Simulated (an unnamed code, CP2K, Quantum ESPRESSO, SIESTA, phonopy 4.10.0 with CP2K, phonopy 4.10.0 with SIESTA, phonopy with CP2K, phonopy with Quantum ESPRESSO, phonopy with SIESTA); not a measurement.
# SiS2 (I-42d): modes at Γ in several programs, part 3 of 4

Aim: the zone-centre modes of SiS2 (I-42d) from the forces on displaced atoms, in more than one program.

unnamed code; DFT LDA, scalar-relativistic, plane waves, PAW (first level; the others are named where they enter).

So far, highest optical zone-centre mode (no LO-TO term) (cm⁻¹): step 5 (linear response in the unnamed code, LDA) 548; step 8 (from forces to phonons, Quantum ESPRESSO LDA) 547.

**10. Relaxing the atoms, CP2K LDA DZVP-MOLOPT-SR-GTH**

The cell is kept, and the atoms are brought to rest at this level, so that the force constants belong to its own geometry. Gaussian orbitals (DZVP-MOLOPT-SR-GTH) carry the states and a plane-wave grid the density; both limit the forces.

This step: DFT LDA, Gaussian and plane waves, DZVP-MOLOPT-SR-GTH basis, GTH pseudopotentials (CP2K 2026.2).

Contents of relax.py:

```python
import os
import numpy as np
from ase.io import read, write
from ase.units import Rydberg
from ase.calculators.cp2k import CP2K
from ase.constraints import FixSymmetry
from ase.optimize import BFGS

INP = '''&FORCE_EVAL
 &DFT
  &XC
   &XC_FUNCTIONAL PADE
   &END
  &END
  &MGRID
   REL_CUTOFF 60
  &END
  &QS
   EPS_DEFAULT 1E-12
  &END
  &KPOINTS
   SCHEME MONKHORST-PACK 6 6 6
   GAMMA_CENTERED T
  &END
  &SCF
   EPS_SCF 2E-8
   SCF_GUESS ATOMIC
   ADDED_MOS 12
   &DIAGONALIZATION
   &END
   &MIXING
    METHOD BROYDEN_MIXING
    ALPHA 0.2
    NBUFFER 10
   &END
   &SMEAR
    METHOD FERMI_DIRAC
    ELECTRONIC_TEMPERATURE 300
   &END
  &END
 &END
&END'''

def calculator(label):
    return CP2K(command='mpirun -n 4 cp2k.psmp -s', label=label, xc=None, basis_set='DZVP-MOLOPT-SR-GTH', basis_set_file='BASIS_MOLOPT',
                potential_file='GTH_POTENTIALS', pseudo_potential='GTH-PADE', cutoff=800 * Rydberg, max_scf=200,
                stress_tensor=False, print_level='MEDIUM', inp=INP)

atoms = read('POSCAR')
atoms.set_constraint(FixSymmetry(atoms, symprec=1e-3))
atoms.calc = calculator('relax')
opt = BFGS(atoms, trajectory='relax.traj')
if not opt.run(fmax=0.002, steps=80):
    raise RuntimeError('relaxation not converged')
print('cell', atoms.cell.cellpar().round(4), 'volume per atom', round(atoms.get_volume() / len(atoms), 4))
```

Contents of POSCAR:

```
Si S 
 1.0000000000000000
    -2.6856693278212829    2.6856693278212829    4.3090629608619215
     2.6856693278212829   -2.6856693278212829    4.3090629608619215
     2.6856693278212829    2.6856693278212829   -4.3090629608619215
 Si  S  
   2   4
Direct
  0.0000000000000000 -0.0000000000000000  0.0000000000000000
  0.7500000000000001  0.2500000000000001  0.5000000000000001
  0.3750000000000000  0.3580882242091274  0.4830882242091274
  0.6419117757908727  0.1249999999999999  0.0169117757908725
  0.8749999999999999  0.8919117757908723  0.5169117757908724
  0.1080882242091273  0.6249999999999999  0.9830882242091274
```

Started as:

```sh
$ python relax.py
```

The program printed:

```text
[clock times left out]
Step          Energy          fmax
BFGS:    0    -1333.097427        0.056261
BFGS:    1    -1333.097592        0.046438
BFGS:    2    -1333.097944        0.000109
cell [  5.744    5.744    5.744  124.248  124.248   82.7874] volume per atom 20.7203
```

No atom moved by 0.005 Å in the relaxation.

The free energy falls by 0.1 meV an atom, and the optimiser's largest gradient ends at 1.1e-4 eV/Å.

**11. Forces on displaced atoms, CP2K LDA DZVP-MOLOPT-SR-GTH**

Contents of forces.py:

```python
import os
import numpy as np
from ase.io import read, write
from ase.units import Rydberg
from ase.calculators.cp2k import CP2K
from glob import glob

INP = '''&FORCE_EVAL
 &DFT
  &XC
   &XC_FUNCTIONAL PADE
   &END
  &END
  &MGRID
   REL_CUTOFF 60
  &END
  &QS
   EPS_DEFAULT 1E-12
  &END
  &KPOINTS
   SCHEME MONKHORST-PACK 6 6 6
   GAMMA_CENTERED T
  &END
  &SCF
   EPS_SCF 2E-8
   SCF_GUESS ATOMIC
   ADDED_MOS 12
   &DIAGONALIZATION
   &END
   &MIXING
    METHOD BROYDEN_MIXING
    ALPHA 0.2
    NBUFFER 10
   &END
   &SMEAR
    METHOD FERMI_DIRAC
    ELECTRONIC_TEMPERATURE 300
   &END
  &END
 &END
&END'''

def calculator(label):
    return CP2K(command='mpirun -n 4 cp2k.psmp -s', label=label, xc=None, basis_set='DZVP-MOLOPT-SR-GTH', basis_set_file='BASIS_MOLOPT',
                potential_file='GTH_POTENTIALS', pseudo_potential='GTH-PADE', cutoff=800 * Rydberg, max_scf=200,
                stress_tensor=False, print_level='MEDIUM', inp=INP)

forces = []
for name in sorted(glob('POSCAR-*')):
    atoms = read(name, format='vasp')
    atoms.calc = calculator(name.replace('POSCAR', 'disp'))
    forces.append(atoms.get_forces())
    print(name, 'energy', round(atoms.get_potential_energy(), 6), 'eV  largest force', round(float(abs(forces[-1]).max()), 5), 'eV/A', flush=True)
    atoms.calc.close()
np.save('forces.npy', np.array(forces))
```

Contents of POSCAR:

```
Si S 
 1.0000000000000000
    -2.6856692999999998    2.6856692999999998    4.3090630000000001
     2.6856692999999998   -2.6856693000000003    4.3090630000000001
     2.6856692999999998    2.6856693000000003   -4.3090630000000001
 Si  S  
   2   4
Direct
  0.0000000000000000 -0.0000000000000000  0.0000000000000000
  0.7499999999999999  0.2500000000000001  0.5000000000000000
  0.3749999999999999  0.3572312000000001  0.4822312000000001
  0.6427688000000001  0.1250000000000000  0.0177688000000000
  0.8749999999999999  0.8927688000000001  0.5177688000000000
  0.1072311999999998  0.6250000000000000  0.9822312000000000
```

Contents of displace.py:

```python
import phonopy
from phonopy.interface.calculator import read_crystal_structure, write_supercells_with_displacements

cell, info = read_crystal_structure('POSCAR', interface_mode='vasp')
ph = phonopy.Phonopy(cell, supercell_matrix=[1, 1, 1], primitive_matrix='P')
ph.generate_displacements(distance=0.01)
write_supercells_with_displacements('vasp', ph.supercell, ph.supercells_with_displacements)
ph.save('phonopy_disp.yaml')
print(len(ph.supercells_with_displacements), 'displaced supercells of', len(ph.supercell), 'atoms')
```

Started as:

```sh
$ python displace.py
$ python forces.py
```

The program printed:

```text
POSCAR-001 energy -1333.097119 eV  largest force 0.11047 eV/A
POSCAR-002 energy -1333.097102 eV  largest force 0.11286 eV/A
POSCAR-003 energy -1333.097201 eV  largest force 0.10307 eV/A
POSCAR-004 energy -1333.097218 eV  largest force 0.09994 eV/A
POSCAR-005 energy -1333.097684 eV  largest force 0.06436 eV/A
POSCAR-006 energy -1333.097685 eV  largest force 0.06438 eV/A
```

Numbers from this step:

| Quantity | Value |
| --- | --- |
| net force left over, by displaced cell | 0, 0, 0, 0, 0, 0 eV/Å |

The largest force components lie between 0.064 and 0.11 eV/Å.

**12. Force constants by phonopy, CP2K LDA DZVP-MOLOPT-SR-GTH**

Contents of phonons.py:

```python
import numpy as np
import phonopy

ph = phonopy.load('phonopy_disp.yaml', produce_fc=False, is_nac=False)
f = np.load('forces.npy')
ph.forces = f - f.mean(axis=1, keepdims=True)
ph.produce_force_constants()
ph.symmetrize_force_constants()
ph.run_qpoints([[0, 0, 0]])
print('THz', np.round(ph.qpoints.frequencies[0], 3))
ph.set_irreps([0, 0, 0], degeneracy_tolerance=0.05)
ph.show_irreps()
```

Started as:

```sh
$ python phonons.py
```

The program printed:

```text
THz [-0.    -0.     0.     3.704  3.704  5.27   6.163  7.05   7.05   8.528
  9.673 12.133 13.916 14.733 14.997 14.997 16.577 16.577]

-------------------------------
  Irreducible representations
-------------------------------
q-point: [0. 0. 0.]
Point group: -42m
Point group at q-point: -42m

Original rotation matrices:

     1         2         3         4         5         6
 --------  --------  --------  --------  --------  --------
  1  0  0   0 -1  0   0  1 -1  -1  0  1  -1  0  0   0  1  0
  0  1  0   0 -1  1   1  0 -1  -1  0  0  -1  0  1   1  0  0
  0  0  1   1 -1  0   0  0 -1  -1  1  0  -1  1  0   0  0  1

     7         8
 --------  --------
  0 -1  1   1  0 -1
  0 -1  0   0  1 -1
  1 -1  0   0  0 -1

Transformation matrix:

-0.500  0.500  0.500
 0.500 -0.500  0.500
 0.500  0.500 -0.500

Rotation matrices after transformation matrix:

     E        S4        C2z       S4        C2'       sgd
 --------  --------  --------  --------  --------  --------
  1  0  0   0  1  0  -1  0  0   0 -1  0   1  0  0   0  1  0
  0  1  0  -1  0  0   0 -1  0   1  0  0   0 -1  0   1  0  0
  0  0  1   0  0 -1   0  0  1   0  0 -1   0  0 -1   0  0  1

    C2'       sgd
 --------  --------
 -1  0  0   0 -1  0
  0  1  0  -1  0  0
  0  0 -1   0  0  1

Character table:

  1 (  -0.000): Not found. Try adjusting tolerance value in IRREPS.
    ( 3,   0.0) ( 1, 180.0) ( 1, 180.0) ( 1, 180.0) ( 1, 180.0) ( 1,   0.0)
    ( 1, 180.0) ( 1,   0.0)

  4 (   3.704): E
    ( 2,   0.0) ( 0,   0.0) ( 2, 180.0) ( 0,   0.0) ( 0,   0.0) ( 0,   0.0)
    ( 0,   0.0) ( 0,   0.0)

  6 (   5.270): A2
    ( 1,   0.0) ( 1,   0.0) ( 1,   0.0) ( 1,   0.0) ( 1, 180.0) ( 1, 180.0)
    ( 1, 180.0) ( 1, 180.0)

  7 (   6.163): B2
    ( 1,   0.0) ( 1, 180.0) ( 1,   0.0) ( 1, 180.0) ( 1, 180.0) ( 1,   0.0)
    ( 1, 180.0) ( 1,   0.0)

  8 (   7.050): E
    ( 2,   0.0) ( 0,   0.0) ( 2, 180.0) ( 0,   0.0) ( 0,   0.0) ( 0,   0.0)
    ( 0,   0.0) ( 0,   0.0)

 10 (   8.528): B1
    ( 1,   0.0) ( 1, 180.0) ( 1,   0.0) ( 1, 180.0) ( 1,   0.0) ( 1, 180.0)
    ( 1,   0.0) ( 1, 180.0)

 11 (   9.673): A1
    ( 1,   0.0) ( 1,   0.0) ( 1,   0.0) ( 1,   0.0) ( 1,   0.0) ( 1,   0.0)
    ( 1,   0.0) ( 1,   0.0)

 12 (  12.133): A2
    ( 1,   0.0) ( 1,   0.0) ( 1,   0.0) ( 1,   0.0) ( 1, 180.0) ( 1, 180.0)
    ( 1, 180.0) ( 1, 180.0)

 13 (  13.916): B2
    ( 1,   0.0) ( 1, 180.0) ( 1,   0.0) ( 1, 180.0) ( 1, 180.0) ( 1,   0.0)
    ( 1, 180.0) ( 1,   0.0)

 14 (  14.733): B1
    ( 1,   0.0) ( 1, 180.0) ( 1,   0.0) ( 1, 180.0) ( 1,   0.0) ( 1, 180.0)
    ( 1,   0.0) ( 1, 180.0)

 15 (  14.997): E
    ( 2,   0.0) ( 0,   0.0) ( 2, 180.0) ( 0,   0.0) ( 0,   0.0) ( 0,   0.0)
    ( 0,   0.0) ( 0,   0.0)

 17 (  16.577): E
    ( 2,   0.0) ( 0,   0.0) ( 2, 180.0) ( 0,   0.0) ( 0,   0.0) ( 0,   0.0)
    ( 0,   0.0) ( 0,   0.0)
```

Numbers from this step:

```
highest optical zone-centre mode (no LO-TO term) : 553.0 cm⁻¹
lowest optical zone-centre mode                  : 123.6 cm⁻¹
```

No LO-TO term; unit eigenvectors of the mass-weighted matrix. Modes at Γ, with each element's share of the kinetic energy:

| mode | frequency (cm⁻¹) | Si % | S % |
| --- | --- | --- | --- |
| 1 | 0.0 | 30 | 70 |
| 2 | 0.0 | 30 | 70 |
| 3 | 0.0 | 30 | 70 |
| 4 | 123.6 | 5 | 95 |
| 5 | 123.6 | 5 | 95 |
| 6 | 175.8 | 0 | 100 |
| 7 | 205.6 | 26 | 74 |
| 8 | 235.2 | 42 | 58 |
| 9 | 235.2 | 42 | 58 |
| 10 | 284.4 | 36 | 64 |
| 11 | 322.7 | 0 | 100 |
| 12 | 404.7 | 0 | 100 |
| 13 | 464.2 | 43 | 57 |
| 14 | 491.4 | 64 | 36 |
| 15 | 500.3 | 56 | 44 |
| 16 | 500.3 | 56 | 44 |
| 17 | 553.0 | 67 | 33 |
| 18 | 553.0 | 67 | 33 |

The highest optical mode goes from 548 cm⁻¹ in the first level to 553 cm⁻¹ in the same cell.

**13. The two compared: unnamed-code LDA and CP2K LDA DZVP-MOLOPT-SR-GTH 800**

Modes are paired by rank here, not by symmetry.

Numbers from this step:

```yaml
root_mean_square_difference: 5.83 cm⁻¹
largest_difference: 9.55 cm⁻¹
```

The 12 of 15 modes that differ most. Frequencies side by side:

| q (reciprocal lattice) | mode | unnamed-code LDA (cm⁻¹) | CP2K LDA DZVP-MOLOPT-SR-GTH 800 (cm⁻¹) |
| --- | --- | --- | --- |
| 0 0 0 | 4 | 118.8 | 123.6 |
| 0 0 0 | 6 | 168.9 | 175.8 |
| 0 0 0 | 7 | 200.2 | 205.6 |
| 0 0 0 | 8 | 227.3 | 235.2 |
| 0 0 0 | 9 | 227.3 | 235.2 |
| 0 0 0 | 10 | 274.9 | 284.4 |
| 0 0 0 | 13 | 459.1 | 464.2 |
| 0 0 0 | 14 | 486.2 | 491.4 |
| 0 0 0 | 15 | 495.2 | 500.3 |
| 0 0 0 | 16 | 495.2 | 500.3 |
| 0 0 0 | 17 | 547.7 | 553 |
| 0 0 0 | 18 | 547.7 | 553 |

The largest difference on the solved modes is 9.6 cm⁻¹, 1.7 % of the first level's highest frequency, between 275 and 284 cm⁻¹ as paired by rank.

**14. Relaxing the atoms, SIESTA LDA SZP**

The cell is kept, and the atoms are brought to rest at this level, so that the force constants belong to its own geometry. Strictly confined atomic orbitals (SZP) keep the basis small; forces then carry an error of the basis and a ripple from the real-space grid.

This step: DFT LDA, numerical atomic orbitals (SZP), PseudoDojo norm-conserving pseudopotentials converted to PSML (SIESTA 5.4.2).

Contents of relax.py:

```python
import os
import numpy as np
from ase.io import read, write
from ase.units import Rydberg
from ase.calculators.siesta import Siesta
from ase.calculators.siesta.parameters import Species
from ase.constraints import FixSymmetry
from ase.optimize import BFGS

def calculator(label):
    return Siesta(label='siesta', directory=label, command='mpirun -n 4 siesta < PREFIX.fdf > PREFIX.out', xc='PW92', basis_set='SZP',
                  energy_shift=0.002 * Rydberg, mesh_cutoff=800 * Rydberg, spin='non-polarized', pseudo_path=os.path.abspath('pseudo'), symlink_pseudos=True,
                  species=[Species(symbol=e, basis_set='SZP', pseudopotential=e + '.psml') for e in ['Si', 'S']],
                  fdf_arguments={'kgrid.MonkhorstPack': ['6 0 0 0.0', '0 6 0 0.0', '0 0 6 0.0'], 'SCF.DM.Tolerance': 1e-6, 'MaxSCFIterations': 200, 'SCF.MustConverge': True,
                                 'ElectronicTemperature': '0.01 eV', 'SCF.Mixer.Weight': 0.2, 'SCF.Mixer.History': 8, 'Diag.ParallelOverK': True,
                                 'Grid.CellSampling': ['0.5 0.5 0.0', '0.5 0.0 0.5', '0.0 0.5 0.5']})

atoms = read('POSCAR')
atoms.set_constraint(FixSymmetry(atoms, symprec=1e-3))
atoms.calc = calculator('relax')
opt = BFGS(atoms, trajectory='relax.traj')
if not opt.run(fmax=0.002, steps=80):
    raise RuntimeError('relaxation not converged')
print('cell', atoms.cell.cellpar().round(4), 'volume per atom', round(atoms.get_volume() / len(atoms), 4))
```

Contents of POSCAR:

```
Si S 
 1.0000000000000000
    -2.6856693278212829    2.6856693278212829    4.3090629608619215
     2.6856693278212829   -2.6856693278212829    4.3090629608619215
     2.6856693278212829    2.6856693278212829   -4.3090629608619215
 Si  S  
   2   4
Direct
  0.0000000000000000 -0.0000000000000000  0.0000000000000000
  0.7500000000000001  0.2500000000000001  0.5000000000000001
  0.3750000000000000  0.3580882242091274  0.4830882242091274
  0.6419117757908727  0.1249999999999999  0.0169117757908725
  0.8749999999999999  0.8919117757908723  0.5169117757908724
  0.1080882242091273  0.6249999999999999  0.9830882242091274
```

Started as:

```sh
$ python relax.py
```

The program printed:

```text
[clock times left out]
Step          Energy          fmax
BFGS:    0    -1435.439921        1.466444
BFGS:    1    -1435.550975        1.185128
BFGS:    2    -1435.768040        0.064083
BFGS:    3    -1435.768721        0.003701
BFGS:    4    -1435.768724        0.000011
cell [  5.744    5.744    5.744  124.248  124.248   82.7874] volume per atom 20.7203
```

Relaxation path:

| step | energy less that of the first step (eV) | largest force (eV/Å) |
| --- | --- | --- |
| 1 | 0.0000 | 1.4664 |
| 2 | -0.1111 | 1.1851 |
| 3 | -0.3281 | 0.0641 |
| 4 | -0.3288 | 0.0037 |
| 5 | -0.3288 | 0.0000 |

The atoms that moved most (Å):

| atom | dx | dy | dz | length |
| --- | --- | --- | --- | --- |
| S3 | 0.115 | 0.000 | 0.000 | 0.115 |
| S4 | 0.000 | -0.115 | 0.000 | 0.115 |
| S5 | -0.115 | 0.000 | 0.000 | 0.115 |
| S6 | 0.000 | 0.115 | 0.000 | 0.115 |

Final coordinates:

```xyz
6
Lattice="-2.6857 2.6857 4.3091 2.6857 -2.6857 4.3091 2.6857 2.6857 -4.3091" Properties=species:S:1:pos:R:3 pbc="T T T"
Si    0.0000    0.0000    0.0000
Si    0.0000    2.6857    2.1545
S     1.3666    1.3428    1.0773
S    -1.3428    1.3191    3.2318
S     1.3191    1.3428    5.3863
S     4.0285    1.3666   -1.0773
```

The free energy falls by 54.8 meV an atom, and the optimiser's largest gradient ends at 1.1e-5 eV/Å.

**15. Displaced cells, SIESTA LDA SZP**

Contents of forces.py:

```python
import os
import numpy as np
from ase.io import read, write
from ase.units import Rydberg
from ase.calculators.siesta import Siesta
from ase.calculators.siesta.parameters import Species
from glob import glob

def calculator(label):
    return Siesta(label='siesta', directory=label, command='mpirun -n 4 siesta < PREFIX.fdf > PREFIX.out', xc='PW92', basis_set='SZP',
                  energy_shift=0.002 * Rydberg, mesh_cutoff=800 * Rydberg, spin='non-polarized', pseudo_path=os.path.abspath('pseudo'), symlink_pseudos=True,
                  species=[Species(symbol=e, basis_set='SZP', pseudopotential=e + '.psml') for e in ['Si', 'S']],
                  fdf_arguments={'kgrid.MonkhorstPack': ['6 0 0 0.0', '0 6 0 0.0', '0 0 6 0.0'], 'SCF.DM.Tolerance': 1e-6, 'MaxSCFIterations': 200, 'SCF.MustConverge': True,
                                 'ElectronicTemperature': '0.01 eV', 'SCF.Mixer.Weight': 0.2, 'SCF.Mixer.History': 8, 'Diag.ParallelOverK': True,
                                 'Grid.CellSampling': ['0.5 0.5 0.0', '0.5 0.0 0.5', '0.0 0.5 0.5']})

forces = []
for name in sorted(glob('POSCAR-*')):
    atoms = read(name, format='vasp')
    atoms.calc = calculator(name.replace('POSCAR', 'disp'))
    forces.append(atoms.get_forces())
    print(name, 'energy', round(atoms.get_potential_energy(), 6), 'eV  largest force', round(float(abs(forces[-1]).max()), 5), 'eV/A', flush=True)
np.save('forces.npy', np.array(forces))
```

Contents of POSCAR:

```
Si S 
 1.0000000000000000
    -2.6856692999999998    2.6856692999999998    4.3090630000000001
     2.6856692999999998   -2.6856693000000003    4.3090630000000001
     2.6856692999999998    2.6856693000000003   -4.3090630000000001
 Si  S  
   2   4
Direct
  0.0000000000000000 -0.0000000000000000  0.0000000000000000
  0.7499999999999999  0.2500000000000001  0.5000000000000000
  0.3749999999999998  0.3794159000000001  0.5044159000000000
  0.6205841000000000  0.1250000000000000 -0.0044159000000000
  0.8749999999999998  0.8705841000000002  0.4955841000000000
  0.1294159000000001  0.6249999999999999  1.0044158999999997
```

displace.py is that of step 11.

Started as:

```sh
$ python displace.py
$ python forces.py
```

The program printed:

```text
POSCAR-001 energy -1435.767965 eV  largest force 0.09884 eV/A
POSCAR-002 energy -1435.76795 eV  largest force 0.10091 eV/A
POSCAR-003 energy -1435.768083 eV  largest force 0.08469 eV/A
POSCAR-004 energy -1435.768096 eV  largest force 0.08207 eV/A
POSCAR-005 energy -1435.768477 eV  largest force 0.06345 eV/A
POSCAR-006 energy -1435.768479 eV  largest force 0.06324 eV/A
```

Numbers from this step:

```yaml
net_force_left_over_by_displaced_cell: 3.00e-5, 3.00e-5, 4.00e-5, 5.00e-5, 4.00e-5, 7.00e-5 eV/Å
```

The largest force components lie between 0.063 and 0.10 eV/Å.

**16. From forces to phonons, SIESTA LDA SZP**

phonons.py is that of step 12.

Started as:

```sh
$ python phonons.py
```

The program printed:

```text
THz [-0.     0.     0.     3.639  3.639  5.097  5.532  6.355  6.355  8.159
  9.53  10.861 12.91  14.153 14.153 14.281 16.451 16.451]

-------------------------------
  Irreducible representations
-------------------------------
q-point: [0. 0. 0.]
Point group: -42m
Point group at q-point: -42m

Original rotation matrices:

     1         2         3         4         5         6
 --------  --------  --------  --------  --------  --------
  1  0  0   0 -1  0   0  1 -1  -1  0  1  -1  0  0   0  1  0
  0  1  0   0 -1  1   1  0 -1  -1  0  0  -1  0  1   1  0  0
  0  0  1   1 -1  0   0  0 -1  -1  1  0  -1  1  0   0  0  1

     7         8
 --------  --------
  0 -1  1   1  0 -1
  0 -1  0   0  1 -1
  1 -1  0   0  0 -1

Transformation matrix:

-0.500  0.500  0.500
 0.500 -0.500  0.500
 0.500  0.500 -0.500

Rotation matrices after transformation matrix:

     E        S4        C2z       S4        C2'       sgd
 --------  --------  --------  --------  --------  --------
  1  0  0   0  1  0  -1  0  0   0 -1  0   1  0  0   0  1  0
  0  1  0  -1  0  0   0 -1  0   1  0  0   0 -1  0   1  0  0
  0  0  1   0  0 -1   0  0  1   0  0 -1   0  0 -1   0  0  1

    C2'       sgd
 --------  --------
 -1  0  0   0 -1  0
  0  1  0  -1  0  0
  0  0 -1   0  0  1

Character table:

  1 (  -0.000): Not found. Try adjusting tolerance value in IRREPS.
    ( 3,   0.0) ( 1, 180.0) ( 1, 180.0) ( 1, 180.0) ( 1, 180.0) ( 1,   0.0)
    ( 1, 180.0) ( 1,   0.0)

  4 (   3.639): E
    ( 2,   0.0) ( 0,   0.0) ( 2, 180.0) ( 0,   0.0) ( 0,   0.0) ( 0,   0.0)
    ( 0,   0.0) ( 0,   0.0)

  6 (   5.097): A2
    ( 1,   0.0) ( 1,   0.0) ( 1,   0.0) ( 1,   0.0) ( 1, 180.0) ( 1, 180.0)
    ( 1, 180.0) ( 1, 180.0)

  7 (   5.532): B2
[...]
8 (   6.355): E
[...]
10 (   8.159): B1
[...]
11 (   9.530): A1
[...]
12 (  10.861): A2
[...]
13 (  12.910): B2
[...]
14 (  14.153): E
[...]
16 (  14.281): B1
    ( 1,   0.0) ( 1, 180.0) ( 1,   0.0) ( 1, 180.0) ( 1,   0.0) ( 1, 180.0)
    ( 1,   0.0) ( 1, 180.0)

 17 (  16.451): E
    ( 2,   0.0) ( 0,   0.0) ( 2, 180.0) ( 0,   0.0) ( 0,   0.0) ( 0,   0.0)
    ( 0,   0.0) ( 0,   0.0)
```

Worked out from the results:

```yaml
highest_optical_zone_centre_mode_no_lo_to_term: 548.8 cm⁻¹
lowest_optical_zone_centre_mode: 121.4 cm⁻¹
```

No LO-TO term; unit eigenvectors of the mass-weighted matrix. Modes at Γ, with each element's share of the kinetic energy:

| mode | frequency (cm⁻¹) | Si % | S % |
| --- | --- | --- | --- |
| 1 | 0.0 | 30 | 70 |
| 2 | 0.0 | 30 | 70 |
| 3 | 0.0 | 30 | 70 |
| 4 | 121.4 | 6 | 94 |
| 5 | 121.4 | 6 | 94 |
| 6 | 170.0 | 0 | 100 |
| 7 | 184.5 | 26 | 74 |
| 8 | 212.0 | 39 | 61 |
| 9 | 212.0 | 39 | 61 |
| 10 | 272.2 | 38 | 62 |
| 11 | 317.9 | 0 | 100 |
| 12 | 362.3 | 0 | 100 |
| 13 | 430.6 | 44 | 56 |
| 14 | 472.1 | 59 | 41 |
| 15 | 472.1 | 59 | 41 |
| 16 | 476.4 | 62 | 38 |
| 17 | 548.8 | 65 | 35 |
| 18 | 548.8 | 65 | 35 |

The highest optical mode goes from 547.7 cm⁻¹ in the first level to 548.8 cm⁻¹ in the same cell.

[end of part 3 of 4]

[Host names and launcher messages were left out of these logs when they were recorded.]

[Logs are printed without paths, hosts, clocks, repeated set-up lines and the standing remarks that a program may print on its own settings, such as how far it seeks lower states.]

[Hosts, paths, dates, database ids (printed as entryN), source tags and the programs' standing remarks are cut or masked in the printed files.]

[This study's Quantum ESPRESSO runs used version 7.5.]
